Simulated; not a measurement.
# CaAl2Ge2 with Si on a Ge site: unfolded bands, part 3 of 3

Wanted: the spectral function A(k,E) of CaAl2Ge2 with Si on a Ge site along the parent's path.

DFT, r2SCAN, plane-wave PAW, default files, scalar-relativistic.

So far. Step 2 (The host crystal): The DOS rests on a finite mesh, so a small value at the Fermi level is uncertain. At the Fermi level the DOS is 0.14 states/eV a cell, a small value.

### Step 4. Unfolding onto the small cell (continued)

Shapes are the site's partial DOS without matrix elements, which overweights lines from ligand s bands. The intensity by emission energy less the core level's binding energy, zero at the Fermi level; read off at these points; 7 of 15 lines; values in % of the unpolarised maximum:

| emission energy less the core level's binding energy (eV) | Ge K-beta valence | Ge K-beta valence, E along x | Ge K-beta valence, E along y | Ge K-beta valence, E along z | Ge L3-N1 | Si K-beta | Si K-beta, E along x |
| --- | --- | --- | --- | --- | --- | --- | --- |
| -26.0 | 0.625 | 0.602 | 0.602 | 0.669 | 0.321 | 0.166 | 0.157 |
| -25.0 | 0.828 | 0.791 | 0.791 | 0.902 | 0.395 | 0.272 | 0.254 |
| -24.0 | 1.17 | 1.10 | 1.10 | 1.29 | 0.546 | 0.620 | 0.567 |
| -23.0 | 1.35 | 1.28 | 1.28 | 1.49 | 0.678 | 0.944 | 0.864 |
| -22.0 | 1.14 | 1.09 | 1.09 | 1.24 | 0.611 | 0.433 | 0.404 |
| -21.0 | 0.981 | 0.952 | 0.951 | 1.04 | 0.638 | 0.263 | 0.250 |
| -20.0 | 0.958 | 0.936 | 0.936 | 1.00 | 0.734 | 0.225 | 0.218 |
| -19.0 | 1.01 | 0.994 | 0.994 | 1.05 | 0.884 | 0.226 | 0.221 |
| -18.0 | 1.12 | 1.10 | 1.10 | 1.16 | 1.10 | 0.245 | 0.241 |
| -17.0 | 1.28 | 1.26 | 1.26 | 1.32 | 1.41 | 0.278 | 0.273 |
| -16.0 | 1.50 | 1.47 | 1.47 | 1.54 | 1.90 | 0.326 | 0.320 |
| -15.0 | 1.80 | 1.77 | 1.77 | 1.87 | 2.70 | 0.396 | 0.387 |
| -14.0 | 2.25 | 2.20 | 2.20 | 2.36 | 4.20 | 0.506 | 0.490 |
| -13.0 | 2.97 | 2.86 | 2.86 | 3.19 | 7.62 | 0.712 | 0.670 |
| -12.0 | 4.26 | 4.02 | 4.02 | 4.76 | 18.5 | 1.33 | 1.14 |
| -11.0 | 6.20 | 5.91 | 5.91 | 6.77 | 45.9 | 3.09 | 2.66 |
| -10.0 | 7.88 | 7.91 | 7.91 | 7.83 | 83.6 | 4.22 | 4.04 |
| -9.0 | 9.32 | 9.68 | 9.68 | 8.59 | 91.5 | 3.32 | 3.18 |
| -8.0 | 12.8 | 13.6 | 13.6 | 11.2 | 31.9 | 3.44 | 3.60 |
| -7.0 | 22.5 | 24.5 | 24.5 | 18.6 | 14.0 | 7.95 | 9.28 |
| -6.0 | 42.0 | 45.4 | 45.4 | 35.3 | 16.8 | 34.4 | 42.0 |
| -5.0 | 57.8 | 58.3 | 58.3 | 56.7 | 29.2 | 47.4 | 46.9 |
| -4.0 | 68.4 | 67.7 | 67.7 | 69.8 | 19.3 | 44.7 | 43.5 |
| -3.0 | 88.0 | 86.8 | 86.8 | 90.4 | 13.5 | 77.0 | 77.9 |
| -2.2 | 98.9 | 93.8 | 93.8 | 109 | 11.5 | 86.8 | 82.9 |
| -2.0 | 99.9 | 93.5 | 93.5 | 113 | 10.9 | 91.9 | 83.1 |
| -1.9 | 100.0 | 92.9 | 92.9 | 114 | 10.6 | 94.7 | 83.3 |
| -1.7 | 99.1 | 91.1 | 91.1 | 115 | 9.83 | 99.1 | 83.6 |
| -1.0 | 82.6 | 75.4 | 75.4 | 97.0 | 5.98 | 71.3 | 62.6 |
| 0.0 | 43.3 | 40.5 | 40.5 | 48.8 | 2.57 | 17.9 | 16.9 |
| 1.0 | 20.3 | 19.1 | 19.1 | 22.6 | 1.40 | 4.34 | 4.04 |

Window up to 2.7 eV. Shell moments, by row:

| element | shell | occupied states an atom | centre of occupied part (eV) | rms width of occupied part (eV) | centre up to the window's top (eV) | rms width up to the window's top (eV) |
| --- | --- | --- | --- | --- | --- | --- |
| Al | 3s | 0.7988 | -6.69 | 2.939 | -3.647 | 4.663 |
| Al | 3p | 1.911 | -5.065 | 3.49 | -3.015 | 4.307 |
| Ca | 4s | 0.3445 | -5.983 | 3.835 | -2.975 | 4.939 |
| Ca | 3p | 5.929 | -23.22 | 0.1076 | -23.22 | 0.1076 |
| Ca | 4p | 0.05522 | -5.175 | 3.053 | -4.547 | 3.521 |
| Ge | 4s | 1.37 | -8.456 | 2.581 | -7.296 | 4.051 |
| Ge | 4p | 3.603 | -3.159 | 2.503 | -2.637 | 2.833 |
| Ge | 3d | 9.995 | -24.52 | 0.3278 | -24.52 | 0.4706 |
| Si | 3s | 1.284 | -7.767 | 2.528 | -6.686 | 3.843 |
| Si | 3p | 3.597 | -3.21 | 2.446 | -2.655 | 2.813 |
| Ca | 3d* | 0.3358 | -2.522 | 2.139 | 1.191 | 1.918 |

The broadened DOS, unweighted empty DOS by E, zero at the Fermi level; read off at these points:

| E (eV) | broadened DOS, unweighted empty DOS (states/eV/cell) |
| --- | --- |
| -0.93 | 1.2e-5 |
| -0.82 | 9.0e-5 |
| -0.62 | 0.00263 |
| -0.53 | 0.0105 |
| -0.33 | 0.0919 |
| -0.23 | 0.206 |
| -0.03 | 0.631 |
| 0.07 | 0.910 |
| 0.17 | 1.21 |
| 0.38 | 2.01 |
| 0.47 | 2.56 |
| 0.68 | 3.71 |
| 0.78 | 4.21 |
| 0.97 | 5.38 |
| 1.07 | 6.21 |
| 1.18 | 7.26 |
| 1.38 | 9.78 |
| 1.48 | 10.9 |
| 1.68 | 11.8 |
| 1.77 | 11.6 |
| 1.98 | 11.3 |
| 2.08 | 11.5 |

Recipe: projected DOS times atomic cross section and asymmetry factor (unpolarised light, 54.7° from the beam), occupied states only, Fermi edge at 20 K, a Lorentzian width of 0.1 eV growing by 0.05 eV per eV of binding energy, and a resolution of 0.2 eV. Curves are cut 10 eV under the photon energy, above any shell that the free atom's threshold puts out of reach, or at the lower edge of the window: 11.2 eV at 21.2 eV, 26.4 eV at 100 eV, 26.4 eV at 1253.6 eV, 26.4 eV at 1486.7 eV and 26.4 eV at 8047.8 eV. A star in tables and legends marks shells that hold the states left over by the projection (0.9 % of the filled ones), a stand-in for orbitals that the files don't project on. Matrix elements of the solid and inelastic losses aren't modelled, nor non-dipole terms, which matter above 3 keV.

How the area divides among the shells (%):

| shell | 21.2 eV | 100 eV | 1253.6 eV | 1486.7 eV | 8047.8 eV |
| --- | --- | --- | --- | --- | --- |
| Al 3s | 3.6 | 0.6 | 1.1 | 1.3 | 4.1 |
| Al 3p | 4.1 | 1.0 | 0.3 | 0.3 | 0.2 |
| Ca 3p | 0.0 | 8.6 | 14.0 | 14.9 | 18.0 |
| Ge 4s | 0.1 | 0.8 | 3.2 | 4.0 | 31.4 |
| Ge 4p | 71.8 | 0.7 | 4.4 | 5.2 | 13.4 |
| Ge 3d | 0.0 | 87.2 | 76.3 | 73.6 | 30.6 |
| Si 3p | 2.1 | 0.4 | 0.2 | 0.2 | 0.1 |
| Ca 3d* | 17.3 | 0.5 | 0.0 | 0.0 | 0.0 |

States with weight above 0.08 nearest the zero at Γ of the zone, within the window kept, -9.0 to 3.0 eV (levels that the program groups as degenerate share a row):

| E (eV) | weight, total |
| --- | --- |
| -1.55 | 0.97 |
| -1.55 | 0.99 |
| -0.15 | 0.97 |
| 0.15 | 1.00 |
| 0.15 | 1.00 |
| 0.85 | 0.91 |
| 1.51 | 0.10 |
| 1.63 | 0.90 |
| 2.19 | 0.10 |
| 2.23 | 0.17 |

States with weight above 0.08 nearest the zero at M of the zone, within the window kept, -9.0 to 3.0 eV (levels that the program groups as degenerate share a row):

| E (eV) | weight, total |
| --- | --- |
| -6.20 | 0.54 |
| -5.15 | 0.99 |
| -3.33 | 1.00 |
| -2.74 | 0.92 |
| -2.40 | 1.00 |
| -1.43 | 0.96 |
| -0.04 | 0.97 |
| 2.23 | 0.46 |
| 2.29 | 0.50 |
| 2.60 | 0.85 |

States with weight above 0.08 nearest the zero at K of the zone, within the window kept, -9.0 to 3.0 eV (levels that the program groups as degenerate share a row):

| E (eV) | weight, total |
| --- | --- |
| -5.54 | 0.99 |
| -4.78 | 0.34 |
| -4.76 | 0.60 |
| -2.71 | 0.97 |
| -2.66 | 0.50 |
| -2.66 | 0.59 |
| -2.64 | 0.49 |
| -2.63 | 0.41 |
| 1.75 | 0.94 |
| 2.98 | 0.24 |

States with weight above 0.08 nearest the zero at A of the zone, within the window kept, -9.0 to 3.0 eV (levels that the program groups as degenerate share a row):

| E (eV) | weight, total |
| --- | --- |
| -1.26 | 0.52 |
| -1.24 | 0.97 |
| -1.22 | 0.47 |
| -0.55 | 1.00 |
| -0.55 | 1.00 |
| 0.59 | 0.14 |
| 0.61 | 0.82 |
| 2.11 | 0.86 |
| 2.12 | 0.97 |
| 2.15 | 0.93 |

The largest force component on a free atom is 0.035 eV/Å, a little over the usual target of 0.03 eV/Å. At the Fermi level the DOS is 1.49 states/eV a cell.

### Step 5. Outcome

| Property | Result |
| --- | --- |
| least gap of the main run, on its meshes and path | under 0.05 eV or none |
| weight of the stored levels near the edges (6 eV each way at most) held by levels of under half a state | 13 %, in 7.9 levels a point |
| strongest listed peak within 13 eV of the zero, at 1486.7 eV | 1.5 eV binding, mostly Ge 4p |
| strongest listed peak within 13 eV of the zero, at 21.2 eV | 1.5 eV binding, mostly Ge 4p |

In words: In CaAl2Ge2 with Si on a Ge site, 79 % of the unfolded weight of the stored levels near the edges (6 eV each way at most) lies in levels of weight 0.8 or more, which follow one band of the small cell, and 13 % in levels under 0.5; close or degenerate levels can share a band's weight without a visible splitting, and the cell has no clear gap on its mesh. At 21.2 eV the valence spectrum has its highest listed peaks within 10.8 eV at 1.5 eV (Ge 4p), 2.8 eV (Ge 4p) and 5.1 eV (Ge 4p). At 1486.7 eV the valence spectrum has its highest listed peaks within 13 eV at 1.5 eV (Ge 4p), 2.9 eV (Ge 4p), 5.1 eV (mixed, Ge 4p leading) and 9.2 eV (Ge 4s), and the deeper Ge 3d line at 24.5 eV is higher still (without the spin–orbit splitting that a measurement shows). The shell named is the one with most of the intensity, cross sections included, not always the one with most states there. In the main run, from 1486.7 eV towards hard X-rays the Ge 4s share grows by 27 points, as its cross section falls more slowly with photon energy than those of the shells it gains on. Semilocal functionals put filled localised shells such as Ge 3d too near the top of the filled states. Point labels of the unfolded spectra are those of the small cell's ideal zone; band tables of other cells use their own zones, and a strained cell shifts the points a little. One cell of 20 atoms and one direction of each star were sampled; over many such cells the split levels would merge into broadened bands.

Measured cost of the runs behind these results (r2SCAN, cutoff 500 eV), all on 2 threads of Arm Neoverse V1, shared host:

| run | formula | atoms | k-mesh | dense mesh | wall time |
| --- | --- | --- | --- | --- | --- |
| SCF, bands and DOS | CaAl2Ge2 | 5 | 12×12×6 | 18×18×8 | 64 s |
| relaxation of atoms | Ca4Al8SiGe7 | 20 | 6×6×6 | – | 17 min |
| SCF, states at listed k-points and DOS | Ca4Al8SiGe7 | 20 | 6×6×6 | – | 13 min |

[Hosts, paths, dates, database ids (printed as entryN), source tags and the programs' standing remarks are cut or masked in the printed files.]

[Maps of the electrostatic potential energy from the program leave out the sawtooth potential of an applied field or a dipole correction, so their vacuum need not be flat; work functions include it.]
